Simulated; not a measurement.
# Optical spectrum of ZrSe2 (model structure), level by level

Settings are changed, step by step, from a base run on ZrSe2 (model structure). The structure is a model built here, which may or may not match a known phase.

Method: DFT, PBE, plane-wave PAW, default files, scalar-relativistic, independent-particle optical response without local fields.

In doubt: masses and optical values from hybrid runs of this build are listed as unsure, which bears on optical spectra.

### Step 1. The structure

The cell holds 3 atoms: 1 Zr and 2 Se. Its edges and angles: a = 3.655 Å, b = 3.655 Å, c = 30.136 Å, α = 90.0°, β = 90.0°, γ = 120.0°. All Ti replaced by Zr in a single layer of TiSe2. Vacuum lies along c. The height across the vacuum is the one that the program set for its solve, not the one typed.

### Step 2. Relaxation

The structure was built or cut out here, so it is relaxed before any spectrum is computed.

This step: DFT, PBE, plane-wave PAW, default files, scalar-relativistic, relaxation.

input.yaml

```yaml
crystal:
  lattice:
    - [3.65534, 0.0, 0.0]
    - [-1.82767, 3.1656173, 0.0]
    - [0.0, 0.0, 19.0644416]
  atoms:
    - { symbol: Zr, position: [0.33333333, 0.66666667, 0.5] }
    - { symbol: Se, position: [0.0, 0.0, 0.58308312] }
    - { symbol: Se, position: [0.66666667, 0.33333333, 0.41691688] }
  periodic: [true, true, false]
kpoints:
  mp_grid: { grid: [8, 8, 1] }
scf:
  occupations: { method: fermi_dirac, width: 0.05 }
hamiltonian:
  xc: pbe
  pseudopotentials: { kind: paw }
output:
  forces: true
  stress: true
relax:
  f_tol: 0.02
  max_steps: 50
  cell: {}
```

Started as:

```bash
dft run input.yaml --threads 4 --pin off --max-ram 8192MiB --backend cpu --events-out ev --progress --plain --runs-dir out
```

Numbers of over 12 decimals in the logs are rounded to 6 here.

The program printed:

```text
[...]
F+E_penalty+E_count = -15126.05863685 eV   max|allowed force component| = 3.024e-4 eV/Å   (the final SCF, on the basis selected at the relaxed cell)
  cell:  # Å, volume = 377.0488 Å³
    - [3.800954, 0.0, 0]
    - [-1.900477, 3.291723, 0]
    - [0, 0, 30.135733]
  atoms:
    - { symbol: Zr, position: [0.333333, 0.666667, 0.316310] }
    - { symbol: Se, position: [0, 0, 0.368772] }
    - { symbol: Se, position: [0.666667, 0.333333, 0.263848] }
[key lines of the parts left out:]
SCF converged after 8 iterations
Free energy (F): -15126.058637 eV
Fermi energy:    -5.389884 eV
P = ½ c Tr σ = -0.0030 N/m
```

Wall time 5.4 s (4 threads of AMD EPYC 9R45, shared host); peak memory 0.79 GiB.

With the open boundary the program solves in a cell lengthened to 30.1 Å along the normal; volumes below are of that cell.

Step by step:

| step | energy less that of the first step (eV) | largest force component (eV/Å) | volume (Å³) |
| --- | --- | --- | --- |
| 1 | 0.0000 | 0.7093 | 348.71 |
| 2 | -0.0388 | 0.9389 | 374.39 |
| 3 | -0.1339 | 0.0038 | 382.47 |
| 4 | -0.1371 | 0.0036 | 377.60 |
| 5 | -0.1371 | 0.0002 | 377.05 |
| 6* | -0.1378 | 0.0003 | 377.05 |

Relaxation steps marked * repeat the geometry before them on a plane-wave basis chosen anew for their cell, so energy and pressure can jump there.

The run keeps the 12 symmetry operations that it works with, so distortions that break them were not tested.

| cell as run | before | after | change |
| --- | --- | --- | --- |
| a (Å) | 3.655 | 3.801 | +4.0 % |
| b (Å) | 3.655 | 3.801 | +4.0 % |

The relaxed structure:

```xyz
3
Lattice="3.8010 0.0000 0.0000 -1.9005 3.2917 0.0000 0.0000 0.0000 30.1357" Properties=species:S:1:pos:R:3
Zr    0.0000    2.1945    9.5322
Se    0.0000    0.0000   11.1132
Se    1.9005    1.0972    7.9512
```

The relaxation ends with a largest force component of 3.0e-4 eV/Å.

### Step 3. Spectrum

With the density converged, the vertical transitions are summed over the zone.

This step: DFT, PBE, plane-wave PAW, default files, scalar-relativistic, independent-particle optical response without local fields.

input.yaml

```yaml
crystal:
  lattice:
    - [3.8009539186, 0.0, 0.0]
    - [-1.9004769593, 3.2917226521, 0.0]
    - [0.0, 0.0, 18.16]
  atoms:
    - { symbol: Zr, position: [0.3333333333, 0.6666666667, 0.5] }
    - { symbol: Se, position: [0.0, 0.0, 0.5870583617] }
    - { symbol: Se, position: [0.6666666667, 0.3333333333, 0.4129416383] }
kpoints:
  mp_grid: { grid: [8, 8, 1] }
scf:
  occupations: { method: fixed }
hamiltonian:
  xc: pbe
  pseudopotentials: { kind: paw }
output:
  optics:
    e_range: [0, 20]
    de: 0.05
    sigma: 0.1
    nscf_kmesh: { grid: [15, 15, 1] }
    bands: { spectra_wanted_up_to: 20 }
```

The program printed:

```text
[...]
Crystal: 3 atoms, lattice volume = 227.212 Å³
Basis set: ecut = 420 eV, 4417 PW (Γ)
Bands: 27, of which v1, the nominal top of the filled ones, is band 22 counted from 1 (21 counted from 0)
[...]
k-points: 10 of 64
[...]
SCF 1 converged in 9 iterations: F = -15126.058669 eV  dr2 = 5.40e-13
[...]
SCF converged after 9 iterations
Free energy (F): -15126.058669 eV
[...]
Fermi energy:    -0.770819 eV
[...]
(head of the table of spectra)
# eps_inf(xx yy zz) = 6.247714 6.247714 3.356931
# eps_inf_bands = all
# eps_inf_summed_bands(xx yy zz) = 6.237851 6.237851 3.347150
# eps_inf_completed(xx yy zz) = 6.247714 6.247714 3.356931
# k_sum = mesh_cells
# eps2_relative_error = 0.0006
# eps_inf_relative_error = 0.0038
# f_sum_n_eff(xx yy zz) = 22.882607 22.882607 22.886455 of n_electrons = 44.000000
# f_sum_n_eff_momentum_only(xx yy zz) = 21.520221 21.520221 21.513221
# n_bands = 96
# n_bands_set_by = photon_energy
# valid_up_to_ev = 25.919123
# evaluated_top_ev = 79.450000
# all_electron_strengths = true
# band_completion = completed
# lanczos_steps = 5
# wanted_up_to_ev = 20.000000
# change_inside_cells = 0.0003 (estimated)
```

Run time: 14 s. Hardware: 4 threads; peak memory 1.5 GiB; 52 s of CPU time.

Read-outs, printed or worked out from the files:

```
static polarisability along x                         : 7.584 Å
onset (0.5 % absorbance, or the direct gap if higher) : 1.126 eV
strongest absorbance peak                             : 1.796 eV
peak absorbance                                       : 19.52 %
least direct gap on the mesh                          : 1.126 eV
bands summed                                          : 96
spectra valid up to                                   : 25.92 eV
program's estimate of the k-sum error in Im epsilon   : 0.06 %
electrons in the f-sum                                : 22.88
```

The absorbance of the free sheet, E ∥ x or y has structure finer than the step of the table below, so its rows give means over 0.5 eV, whole bins alone (the curve runs from 0 to 20 eV). Peaks (eV: height): 1.80: 19.5, 4.35: 16.5, 5.70: 16.1, 8.30: 13.6, 9.45: 11.4, 11.15: 10.6, 11.95: 9.98.

The absorbance of the free sheet, E ∥ x or y by photon energy; means over each step:

| photon energy (eV) | absorbance of the free sheet, E ∥ x or y (%) |
| --- | --- |
| 0.5 | 0 |
| 1.0 | 0.883 |
| 1.5 | 9.00 |
| 2.0 | 12.4 |
| 2.5 | 3.83 |
| 3.0 | 2.47 |
| 3.5 | 5.30 |
| 4.0 | 8.32 |
| 4.5 | 14.9 |
| 5.0 | 15.5 |
| 5.5 | 14.6 |
| 6.0 | 12.0 |
| 6.5 | 6.89 |
| 7.0 | 6.78 |
| 7.5 | 7.16 |
| 8.0 | 8.97 |
| 8.5 | 10.3 |
| 9.0 | 8.48 |
| 9.5 | 9.93 |
| 10.0 | 8.05 |
| 10.5 | 6.88 |
| 11.0 | 9.45 |
| 11.5 | 8.01 |
| 12.0 | 9.18 |
| 12.5 | 7.11 |
| 13.0 | 6.73 |
| 13.5 | 5.01 |
| 14.0 | 4.66 |
| 14.5 | 5.55 |
| 15.0 | 4.09 |
| 15.5 | 2.38 |
| 16.0 | 2.68 |
| 16.5 | 2.70 |
| 17.0 | 1.89 |
| 17.5 | 1.94 |
| 18.0 | 1.94 |
| 18.5 | 1.68 |
| 19.0 | 1.37 |
| 19.5 | 1.27 |

### Step 4. Scissors of 0.5 eV

A scissors shift moves all empty bands up rigidly, as a cheap stand-in for the quasiparticle correction.

input.yaml, as its differences from that of step 3:

```diff
@@ -21,2 +21,3 @@
     sigma: 0.1
+    scissors: 0.5
     nscf_kmesh: { grid: [15, 15, 1] }
```

The program printed:

```text
[...]
Crystal: 3 atoms, lattice volume = 227.212 Å³
Basis set: ecut = 420 eV, 4417 PW (Γ)
Bands: 27, of which v1, the nominal top of the filled ones, is band 22 counted from 1 (21 counted from 0)
[...]
k-points: 10 of 64
[...]
SCF 1 converged in 9 iterations: F = -15126.058669 eV  dr2 = 5.40e-13
[...]
SCF converged after 9 iterations
Free energy (F): -15126.058669 eV
[...]
Fermi energy:    -0.770819 eV
[...]
(head of the table of spectra)
# eps_inf(xx yy zz) = 5.335618 5.335618 3.118980
# eps_inf_bands = all
# eps_inf_summed_bands(xx yy zz) = 5.325417 5.325417 3.108914
# eps_inf_completed(xx yy zz) = 5.335618 5.335618 3.118980
# k_sum = mesh_cells
# eps2_relative_error = 0.0006
# eps_inf_relative_error = 0.0038
# f_sum_n_eff(xx yy zz) = 22.784663 22.784663 22.796817 of n_electrons = 44.000000
# f_sum_n_eff_momentum_only(xx yy zz) = 21.451277 21.451277 21.459814
# n_bands = 93
# n_bands_set_by = photon_energy
# valid_up_to_ev = 25.938913
# evaluated_top_ev = 79.050000
# all_electron_strengths = true
# band_completion = completed
# lanczos_steps = 5
# wanted_up_to_ev = 20.000000
# change_inside_cells = 0.0003 (estimated)
```

The job ended after 12 s (4 threads; peak memory 1.4 GiB).

Read-outs, printed or worked out from the files:

* static polarisability along x: 6.266 Å
* onset (0.5 % absorbance, or the direct gap if higher): 1.626 eV
* strongest absorbance peak: 2.293 eV
* peak absorbance: 23.50 %
* least direct gap on the mesh: 1.626 eV
* bands summed: 93
* spectra valid up to: 25.94 eV
* electrons in the f-sum: 22.78

The absorbance of the free sheet has structure finer than the step of the table below, so its rows give means over 1 eV, whole bins alone (the curve runs from 0 to 20 eV). Peaks (eV: height): base run 1.8: 19.5, 4.3: 16.5, 5.7: 16.1, 8.3: 13.6, 9.4: 11.4, 11.2: 10.6, 11.9: 9.98; scissors of 0.5 eV 2.3: 23.5, 4.8: 18.0, 6.2: 17.3, 8.8: 14.3, 9.9: 11.9, 11.7: 11.0.

The runs together. The absorbance of the free sheet by photon energy; means over each step:

| photon energy (eV) | base run (%) | scissors of 0.5 eV (%) |
| --- | --- | --- |
| 1 | 1.57 | 0.00605 |
| 2 | 10.7 | 11.3 |
| 3 | 2.99 | 5.43 |
| 4 | 9.65 | 6.03 |
| 5 | 15.0 | 14.6 |
| 6 | 11.4 | 15.7 |
| 7 | 7.02 | 8.04 |
| 8 | 9.14 | 7.91 |
| 9 | 9.15 | 10.3 |
| 10 | 7.96 | 9.66 |
| 11 | 8.51 | 7.91 |
| 12 | 8.28 | 9.33 |
| 13 | 6.48 | 7.81 |
| 14 | 4.94 | 5.35 |
| 15 | 4.11 | 5.26 |
| 16 | 2.59 | 2.85 |
| 17 | 2.07 | 2.63 |
| 18 | 1.90 | 1.98 |
| 19 | 1.40 | 1.71 |

The static polarisability goes from 7.58 to 6.27 Å, the least direct gap goes from 1.13 to 1.63 eV, the onset goes from 1.13 to 1.63 eV and the strongest peak goes from 1.80 to 2.29 eV, at about the same cost.

### Step 5. Hybrid HSE06

With a share of exact exchange the empty bands move up; the electron-hole attraction is still left out at this level.

This step: DFT, HSE06, plane-wave PAW, default files, scalar-relativistic, independent-particle optical response without local fields.

input.yaml, as its differences from that of step 4:

```diff
@@ -10,7 +10,8 @@
 kpoints:
-  mp_grid: { grid: [8, 8, 1] }
+  mp_grid: { grid: [5, 5, 1] }
 scf:
   occupations: { method: fixed }
+  n_extra_bands: 16
 hamiltonian:
-  xc: pbe
+  xc: hse06
   pseudopotentials: { kind: paw }
@@ -20,5 +21,4 @@
     de: 0.05
-    sigma: 0.1
-    scissors: 0.5
-    nscf_kmesh: { grid: [15, 15, 1] }
-    bands: { spectra_wanted_up_to: 20 }
+    sigma: 0.15
+    nscf_kmesh: { grid: [9, 9, 1] }
+    bands: scf
```

The program printed:

```text
[...]
Crystal: 3 atoms, lattice volume = 227.212 Å³
Basis set: ecut = 420 eV, 4417 PW (Γ)
Bands: 38, of which v1, the nominal top of the filled ones, is band 22 counted from 1 (21 counted from 0)
[...]
k-points: 5 of 25
[...]
SCF 4 converged in 4 iterations: F = -15131.629976 eV  dr2 = 1.06e-12
[...]
Free energy (F): -15131.629976 eV
[...]
Fermi energy:    -1.284793 eV
[...]
(head of the table of spectra)
# eps_inf(xx yy zz) = 4.334804 4.334804 2.756333
# eps_inf_bands = summed_by_request
# eps_inf_summed_bands(xx yy zz) = 4.334804 4.334804 2.756333
# k_sum = mesh_points (a hybrid's exchange is known at the k-points alone)
# f_sum_n_eff(xx yy zz) = 20.594633 20.594633 20.242097 of n_electrons = 44.000000
# f_sum_n_eff_momentum_only(xx yy zz) = 15.978439 15.978439 15.740831
# n_bands = 38
# valid_up_to_ev = 8.466807
# loss_band_truncation_warned_of = loss_summed_bands_xx loss_summed_bands_yy loss_summed_bands_zz
# evaluated_top_ev = 66.700000
# all_electron_strengths = true
```

The job ended after 4.1 min (4 threads; peak memory 2.2 GiB).

Numbers from this step:

```
static polarisability along x : 4.819 Å
least direct gap on the mesh  : 1.883 eV
bands summed                  : 38
spectra valid up to           : 8.467 eV
electrons in the f-sum        : 20.59
```

The sum runs over mesh points 0.21 Å⁻¹ apart with no interpolation, so peaks are partly noise of the mesh and static values carry its error.

The runs together. Absorbance of the free sheet against photon energy; read off at these points:

| photon energy (eV) | base run (%) | hybrid HSE06 (%) |
| --- | --- | --- |
| 0.0 | 0 | 0 |
| 1.0 | 0.118 | 0 |
| 1.8 | 19.5 | 3.09 |
| 2.0 | 11.5 | 2.68 |
| 2.5 | 3.69 | 20.0 |
| 3.0 | 2.25 | 1.65 |
| 4.0 | 8.10 | 1.10 |
| 4.4 | 15.4 | 4.25 |
| 5.0 | 16.3 | 11.8 |
| 5.6 | 14.3 | 18.7 |
| 5.7 | 16.1 | 10.5 |
| 6.0 | 12.5 | 16.6 |
| 7.0 | 6.33 | 11.5 |
| 8.0 | 9.38 | 6.46 |
| 8.3 | 13.6 | 7.83 |
| 9.0 | 7.94 | - |
| 10.0 | 8.70 | - |
| 11.0 | 9.66 | - |
| 12.0 | 9.83 | - |
| 13.0 | 6.92 | - |
| 14.0 | 4.21 | - |
| 15.0 | 4.84 | - |
| 16.0 | 2.71 | - |
| 17.0 | 1.81 | - |
| 18.0 | 2.00 | - |
| 19.0 | 1.44 | - |
| 20.0 | 1.67 | - |

The static polarisability goes from 7.58 to 4.82 Å and the least direct gap goes from 1.13 to 1.88 eV, at 18 times the base run's time. The lines are 0.15 eV wide here and 0.1 eV there, which moves peaks by itself. Part of this change is the error of a sum at mesh points without interpolation, not the method.

### Step 6. Cost and result

Times are for 4 threads of AMD EPYC 9R45, shared host. Results by setting:

| no. | run | static polarisability along x (Å) | least direct gap on the mesh (eV) | time | memory (GiB) |
| --- | --- | --- | --- | --- | --- |
| 1 | spectrum | 7.584 | 1.126 | 14 s | 1.5 |
| 2 | scissors of 0.5 eV | 6.266 | 1.626 | 12 s | 1.4 |
| 3 | hybrid HSE06 (k not converged) | 4.819 | 1.883 | 4.1 min | 2.2 |

### Step 7. Outcome

| Item | Value |
| --- | --- |
| static polarisability along x | 7.58 Å |
| onset (0.5 % absorbance, or the direct gap if higher) | 1.13 eV |
| strongest absorbance peak | 1.80 eV |
| peak absorbance | 19.5 % |

The static polarisability moves most in “hybrid HSE06” (-36 %, partly through the sum over k) and “scissors of 0.5 eV” (-17 %). Lines 0.1 eV wide carry a tail of absorption under the direct gap, past the threshold already at 1.05 eV. Across the runs of step 6 the static polarisability along x runs from 4.82 Å (hybrid HSE06 (k not converged)) to 7.58 Å (spectrum), while the wall time spans a factor of 20. Excitons and phonon-assisted transitions are missing, and so are local fields; PBE gaps are as a rule too small, which pulls the onset down and the polarisability up. In the base run ε includes the program's bounded estimate of what the bands above those summed add. In the base run the cell is 18.2 Å high, and the in-plane polarisability is (ε − 1) times that height over 4π; a run in another cell uses its own height.

[Logs are printed without paths, hosts, clocks, repeated set-up lines and the standing remarks that a program may print on its own settings, such as how far it seeks lower states.]

[Hosts, paths, dates, database ids (printed as entryN), source tags and the programs' standing remarks are cut or masked in the printed files.]
